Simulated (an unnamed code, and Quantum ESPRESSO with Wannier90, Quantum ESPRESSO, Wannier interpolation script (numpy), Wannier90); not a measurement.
# Do two codes agree on the Hall response of Tc?

The same cell of Tc goes through two programs. Which numbers are robust?

Program: unnamed code, and Quantum ESPRESSO with Wannier90. Level of theory: PBE, plane waves, spinors with spin–orbit coupling; Wannier interpolation. Results are calculated unless marked as measured.

Most raw output is cut from this account.

## Step 1: Starting point

It takes space group P6_3/mmc (No. 194, hexagonal). Conventional cell: a = 2.740 Å, b = 2.740 Å, c = 4.398 Å, α = 90.00°, β = 90.00°, γ = 120.00°. Nearest to Tc lie 12 Tc at 2.71 to 2.74 Å.

Structure file:

```cif
data_structure
_symmetry_space_group_name_H-M 'P 1'
_symmetry_Int_Tables_number 1
_cell_length_a 2.7400
_cell_length_b 2.7400
_cell_length_c 4.3980
_cell_angle_alpha 90.000
_cell_angle_beta 90.000
_cell_angle_gamma 120.000
_cell_volume 28.59
loop_
_atom_site_label
_atom_site_type_symbol
_atom_site_fract_x
_atom_site_fract_y
_atom_site_fract_z
_atom_site_occupancy
Tc1 Tc 0.33333 0.66667 0.25000 1
Tc2 Tc 0.66667 0.33333 0.75000 1
```

The cell is taken from the Crystallography Open Database. 

## Step 2: The state with spin–orbit coupling, the unnamed code

Without spin–orbit coupling the spin Hall conductivity of a non-magnetic crystal vanishes, so the run uses two-component states. It also sets the energy scale for the windows of the Wannier step. A path through the zone is solved too, as a test for the model.

input.yaml

```yaml
crystal:
  lattice:
    - [2.74, 0.0, 0.0]
    - [-1.37, 2.3729096064, 0.0]
    - [0.0, 0.0, 4.398]
  atoms:
    - { symbol: Tc, position: [0.3333333333, 0.6666666667, 0.25] }
    - { symbol: Tc, position: [0.6666666667, 0.3333333333, 0.75] }
kpoints:
  mp_grid: { grid: [9, 9, 5] }
  band_path:
    path:
      - [0.0, 0.0, 0.0]
      - [0.5, 0.0, 0.0]
      - [0.3333333333, 0.3333333333, 0.0]
      - [0.0, 0.0, 0.0]
      - [0.0, 0.0, 0.5]
      - [0.5, 0.0, 0.5]
    npoints: 15
scf:
  occupations: { method: fermi_dirac, width: 0.05 }
  n_extra_bands: 24
  max_iter: 120
  lower_state_search: "off"
hamiltonian:
  xc: pbe
magnetization:
  noncollinear: true
  spin_orbit: true
output:
  write_bands: true
  eigenvalues: true
checkpoint:
  write: ck
```

Command:

```bash
> dft run input.yaml --threads 4 --pin off --max-ram 9216MiB --backend cpu --events-out ev --progress --plain --runs-dir out
```

Run time: 9.2 s. Hardware: 4 threads of Arm Neoverse V1, shared host; peak memory 0.47 GiB; 35 s of CPU time.

Numbers from this step:

```yaml
fermi_energy: 22.47 eV
```

The run, held to time reversal, converged; its Fermi energy lies at 22.47 eV on this program's zero.

## Step 3: Overlaps and projections

Hall sums need up to millions of k-points, far too many to solve directly. Wannier functions carry the Hamiltonian from a coarse mesh to any point. States in the frozen window are kept exactly on the mesh, and the wide outer window gives the s and p orbitals states to project on.

Trial orbitals: Tc 5s, Tc 5p and Tc 4d (36 spinor functions). The windows are counted from the Fermi energy of the run before: outer to 42.2 eV above it, frozen to 3.0 eV.

input.yaml, the sections that differ from step 2:

```yaml
kpoints:
  mp_grid: { grid: [9, 9, 5] }
checkpoint:
  read: ck
output:
  wannier:
    kmesh: [6, 6, 3]
    projections:
      - { species: Tc, l: s, shell: 5 }
      - { species: Tc, l: p, shell: 5 }
      - { species: Tc, l: d, shell: 4 }
    seedname: w
    disentanglement:
      window: [14.93, 64.7]
      frozen_window: [14.93, 25.47]
      conv_tol: 1.0e-07
      mix: 1.0
    minimise: true
    stability_check: false
    conv_tol: 1.0e-05
    max_iter: 1500
    write_tb: true
# crystal, scf, hamiltonian, magnetization: as in step 2
```

Wall time 51 s (4 threads); peak memory 0.94 GiB.

The states converged, but the program's own minimisation missed its tolerance. The overlaps were written, and the next step builds its model from them.

## Step 4: Sums over the zone

The spin Berry curvature peaks sharply where spin–orbit coupling splits states near the Fermi energy, so the sum is repeated on finer meshes, and a temperature smooths the occupation step.

A script picks the subspace from the projections, lowers the spread by a short descent, and takes spin and orbital operators from the orthonormalised projections. Pairs of states closer than 0.02 eV are damped in the spin and orbital sums (the key broadening serves the optics alone). Meshes are rounded to multiples of the Wannier mesh, and the results are averaged over the point group, which imposes its zeros and equalities. The tops of the windows are set anew from the energies on the Wannier mesh. The key l_leaves_out drops the listed p shells from the orbital operator. 

berry.in

```
seed = w
model = projections
fermi_energy = 22.46533
temperature = 100
threads = 4
electrons = 14
meshes = 36 36 18  72 72 36  108 108 54
reduce_mesh = true
outer_window = 14.93 63.97
frozen_window = 14.93 25.47
subspace_iterations = 15
spread_steps = 150
start = atomic
l_leaves_out = 3 4  # p shells of the metals
broadening = 0.1
bands_file = bands.tsv
path = 0 0 0  0.5 0 0  0.33333333 0.33333333 0  0 0 0  0 0 0.5  0.5 0 0.5
check_window = 1.5
```

Command:

```bash
> python berry.py berry.in
```

Wall time 2.2 min (4 threads); peak memory 0.55 GiB.

Counting electrons on the dense mesh moves the Fermi energy by -88 meV from the typed one; the mesh and smearing of the self-consistent run and the miss of the model all enter. All sums of the script use the moved value.

The model follows the run's bands within 1.5 eV of the Fermi energy to 13 meV r.m.s. and 137 meV at worst, inside the 50 and 400 meV that were set as limits.

On the meshes from coarse to fine the spin Hall component z:xy at 100 K reads -96, -148 and -187 (hbar/e) S/cm. The last step changes it by about 21 %, so the sum is not converged.

T = 100 K, mesh [108, 108, 54]. The spin Hall conductivity by shift of the Fermi energy, zero at the neutral filling; values in (hbar/e) S/cm:

| shift of the Fermi energy (eV) | z:xy | x:yz | y:zx |
| --- | --- | --- | --- |
| -1.50 | -740 | -912 | -1014 |
| -1.35 | -788 | -1018 | -1138 |
| -1.20 | -826 | -726 | -915 |
| -1.05 | -165 | -581 | -754 |
| -0.95 | 353 | -289 | -291 |
| -0.80 | 61.3 | -432 | -544 |
| -0.65 | -151 | -254 | -370 |
| -0.50 | -82.3 | -288 | -335 |
| -0.35 | -142 | -177 | -377 |
| -0.20 | -290 | -282 | -365 |
| -0.05 | -214 | -3.2 | -30.8 |
| 0.00 | -187 | -80.3 | -95.9 |
| 0.05 | -156 | -34.7 | -68.9 |
| 0.20 | -174 | 91.4 | -17.9 |
| 0.35 | -149 | 153 | 172 |
| 0.50 | -166 | 147 | 199 |
| 0.65 | -157 | 58.3 | 179 |
| 0.80 | -169 | -77.7 | 16.8 |
| 0.95 | -126 | -82.6 | 28.3 |
| 1.05 | -83.8 | -57.7 | 28.6 |
| 1.20 | -17.8 | -28.2 | 14.9 |
| 1.35 | 68.1 | 42.2 | 42.3 |
| 1.50 | 113 | 41.6 | -1 |

## Step 5: SCF on spinors, Quantum ESPRESSO

The second program starts from the same cell.

scf.in

```
&control
  calculation = 'scf', prefix = 'w', outdir = './tmp', pseudo_dir = './pseudo'
/
&system
  ibrav = 0, nat = 2, ntyp = 1
  ecutwfc = 71
  occupations = 'smearing', smearing = 'fd', degauss = 0.003675
  nbnd = 55
  noncolin = .true., lspinorb = .true.
/
&electrons
  conv_thr = 1e-09, mixing_beta = 0.4, mixing_mode = 'plain', electron_maxstep = 100
/
CELL_PARAMETERS angstrom
 2.74000000 0.00000000 0.00000000
 -1.37000000 2.37290961 0.00000000
 0.00000000 0.00000000 4.39800000
ATOMIC_SPECIES
 Tc 1.0 Tc.upf
ATOMIC_POSITIONS crystal
 Tc 0.33333333 0.66666667 0.25000000
 Tc 0.66666667 0.33333333 0.75000000
K_POINTS automatic
 9 9 5 0 0 0
```

Command:

```bash
> OMP_NUM_THREADS=1 mpirun -n 4 pw.x -nk 4 -in scf.in > scf.out
```

Read from the output:

| Quantity | Value |
| --- | --- |
| Fermi energy | 22.71 eV |

The run, held to time reversal, converged; its Fermi energy lies at 22.71 eV on this program's zero.

## Step 6: Non-self-consistent run

This interface needs every point of a uniform mesh, without symmetry, and many empty states for the outer window.

nscf.in

```
&control
  calculation = 'nscf', prefix = 'w', outdir = './tmp', pseudo_dir = './pseudo', verbosity = 'low'
/
&system
  ibrav = 0, nat = 2, ntyp = 1
  ecutwfc = 71
  occupations = 'smearing', smearing = 'fd', degauss = 0.003675
  nbnd = 90
  noncolin = .true., lspinorb = .true.
  nosym = .true., noinv = .true.
/
&electrons
  conv_thr = 1e-09, mixing_beta = 0.4, mixing_mode = 'plain', electron_maxstep = 100, diago_full_acc = .true.
/
CELL_PARAMETERS angstrom
 2.74000000 0.00000000 0.00000000
 -1.37000000 2.37290961 0.00000000
 0.00000000 0.00000000 4.39800000
ATOMIC_SPECIES
 Tc 1.0 Tc.upf
ATOMIC_POSITIONS crystal
 Tc 0.33333333 0.66666667 0.25000000
 Tc 0.66666667 0.33333333 0.75000000
K_POINTS crystal
108
 0.0000000000 0.0000000000 0.0000000000 0.00925926
 0.0000000000 0.0000000000 0.3333333333 0.00925926
 0.0000000000 0.0000000000 0.6666666667 0.00925926
 ... (the rest of the uniform mesh)
```

Command:

```bash
> OMP_NUM_THREADS=1 mpirun -n 4 pw.x -nk 4 -in nscf.in > nscf.out
```

## Step 7: Overlaps, projections and spin matrices

Overlaps between neighbouring points give spreads and the position operator; the spin matrices serve the spin current.

pw2wan.in

```
&inputpp
  outdir = './tmp', prefix = 'w', seedname = 'w'
  write_mmn = .true., write_amn = .true., write_spn = .true., spn_formatted = .true.
/
```

Command:

```bash
> OMP_NUM_THREADS=1 mpirun -n 4 pw2wannier90.x -in pw2wan.in > pw2wannier90.out
```

## Step 8: Wannier90

The subspace is chosen for smoothness across the zone with the frozen states kept; with no localisation steps the functions are the projections of the trial orbitals on that subspace.

w.win

```
num_wann = 36
num_bands = 74
exclude_bands = 1-16
dis_win_max = 66.72
dis_froz_max = 25.71
dis_num_iter = 100
dis_conv_tol = 1e-7
dis_mix_ratio = 0.8
num_iter = 0
conv_tol = 1e-6
conv_window = 4
num_print_cycles = 50
guiding_centres = true
spinors = true
spn_formatted = true
write_u_matrices = true
begin projections
f=0.333333,0.666667,0.250000:s;p;d
f=0.666667,0.333333,0.750000:s;p;d
end projections
begin unit_cell_cart
ang
 2.74000000 0.00000000 0.00000000
 -1.37000000 2.37290961 0.00000000
 0.00000000 0.00000000 4.39800000
end unit_cell_cart
begin atoms_frac
Tc 0.33333333 0.66666667 0.25000000
Tc 0.66666667 0.33333333 0.75000000
end atoms_frac
mp_grid = 6 6 3
begin kpoints
 0.0000000000 0.0000000000 0.0000000000
 0.0000000000 0.0000000000 0.3333333333
 0.0000000000 0.0000000000 0.6666666667
 ... (the rest of the uniform mesh)
end kpoints
```

Command:

```bash
> OMP_NUM_THREADS=1 mpirun -n 4 wannier90.x w > wannier90.out
```

Wannier90's subspace iteration was stopped at its cap, which is common practice; the check of the interpolation is the first test of the model.

This step gave:

* gauge-invariant spread: 30.82 Å²
* diagonal spread: 0.1044 Å²
* off-diagonal spread: 21.99 Å²
* total spread: 52.91 Å²

Interpolated by postw90 (geninterp) along a path through the zone, the model misses the run's bands near the Fermi energy by 27 meV r.m.s. (225 meV at most).

## Step 9: Sums over the zone

The same sums are made on Wannier90's model.

A script takes Wannier90's subspace and gauge as they are, with no iterations of its own, and reads the exact spin matrices. Pairs of states closer than 0.02 eV are damped in the spin and orbital sums (the key broadening serves the optics alone). Meshes are rounded to multiples of the Wannier mesh, and the results are averaged over the point group, which imposes its zeros and equalities. 

berry.in

```
seed = w
model = wannier90
reduce_mesh = true
fermi_energy = 22.71373
temperature = 100
threads = 4
electrons = 14
meshes = 36 36 18  72 72 36  108 108 54
outer_window = 15.12 66.72
frozen_window = 15.12 25.71
broadening = 0.2
```

Command:

```bash
> python berry.py berry.in
```

Wall time 73 s (4 threads); peak memory 0.49 GiB; 4.7 min of CPU time.

Counting electrons on the dense mesh moves the Fermi energy by -92 meV from the typed one; the mesh and smearing of the self-consistent run and the miss of the model all enter. All sums of the script use the moved value.

The model follows the run's bands within 1.5 eV of the Fermi energy to 27 meV r.m.s. and 225 meV at worst, inside the 50 and 400 meV that were set as limits.

On the meshes from coarse to fine the spin Hall component z:xy at 100 K reads -98, -134 and -168 (hbar/e) S/cm. The last step changes it by about 20 %, so the sum is not converged.

## Step 10: Side by side

Potentials: PAW in the unnamed code, norm-conserving in Quantum ESPRESSO. Cutoffs 500 and 966 eV, self-consistent meshes 9×9×5 and 9×9×5, smearing 0.05 and 0.05 eV.

| quantity | unnamed code | Quantum ESPRESSO |
| --- | --- | --- |
| spin Hall conductivity ((hbar/e) S/cm) | -187 | -168 |
| miss along the path near the Fermi energy, r.m.s. (eV) | 0.01315 | 0.0271 |

The runs together, line y:zx. Spin Hall conductivity, y:zx against shift of the Fermi energy, zero at the neutral filling; values in (hbar/e) S/cm:

| shift of the Fermi energy (eV) | unnamed code | Quantum ESPRESSO |
| --- | --- | --- |
| -1.50 | -1014 | -1030 |
| -1.40 | -1161 | -1168 |
| -1.35 | -1138 | -1147 |
| -1.25 | -995 | -1009 |
| -1.20 | -915 | -871 |
| -1.10 | -829 | -779 |
| -1.00 | -393 | -412 |
| -0.95 | -291 | -251 |
| -0.85 | -447 | -417 |
| -0.75 | -561 | -542 |
| -0.70 | -513 | -478 |
| -0.60 | -345 | -234 |
| -0.55 | -201 | -114 |
| -0.45 | -354 | -333 |
| -0.35 | -377 | -350 |
| -0.30 | -382 | -380 |
| -0.20 | -365 | -334 |
| -0.10 | -217 | -145 |
| -0.05 | -30.8 | 30.8 |
| 0.00 | -95.9 | -76.9 |
| 0.05 | -68.9 | -100 |
| 0.10 | -90.3 | -90.6 |
| 0.20 | -17.9 | -9.8 |
| 0.30 | 55.5 | 51.5 |
| 0.35 | 172 | 111 |
| 0.45 | 267 | 235 |
| 0.55 | 221 | 256 |
| 0.60 | 155 | 203 |
| 0.70 | 120 | 135 |
| 0.75 | 57.3 | 34 |
| 0.85 | 49.7 | 18.8 |
| 0.95 | 28.3 | 19 |
| 1.00 | 14.5 | 18.6 |
| 1.10 | 19.2 | 17.5 |
| 1.20 | 14.9 | 24.1 |
| 1.25 | 26.2 | 34.3 |
| 1.35 | 42.3 | 54.8 |
| 1.40 | 1.5 | 49 |
| 1.50 | -1 | 49.4 |

## Step 11: Outcome

```json
{
  "spin Hall conductivity, the unnamed code": "-187 (hbar/e) S/cm",
  "spin Hall conductivity, Quantum ESPRESSO": "-168 (hbar/e) S/cm"
}
```

In words: The spin Hall conductivities, -187 and -168, differ by 10 % of the larger, which lies inside the last mesh step of the sums (38), so no difference between the programs is shown. In doubt for the unnamed code: the spin Hall value (not converged in the mesh). In doubt for Quantum ESPRESSO: the spin Hall value (not converged in the mesh). Over the scan the two curves (y:zx) lie furthest apart at a shift of -1.15 eV (-825 against -693), which is 11 % of the larger curve's peak; it is a single point of the scan and may be an artefact of the mesh. Both models are summed by one script on like meshes, so this tests the states and the Wannier functions, not the sum. The spin operators differ too: projected for the unnamed code, exact for Quantum ESPRESSO. Only the intrinsic part is computed; wherever there are carriers, scattering adds side-jump and skew parts of either sign.

[Logs and program files are shortened in this print: banners, set-up blocks, solver, clock and traceback lines can be left out without a mark of their own.]

[Logs are printed without paths, hosts, clocks, repeated set-up lines and the standing remarks that a program may print on its own settings, such as how far it seeks lower states.]

[Hosts, paths, dates, database ids (printed as entryN), source tags and the programs' standing remarks are cut or masked in the printed files.]

[Where a cell is said to come from a database of computed structures, the database is the Materials Project.]

[Lattice constants of own cells that a recipe calls measured were typed without a cited source.]

[This study's Quantum ESPRESSO runs used version 7.5.]
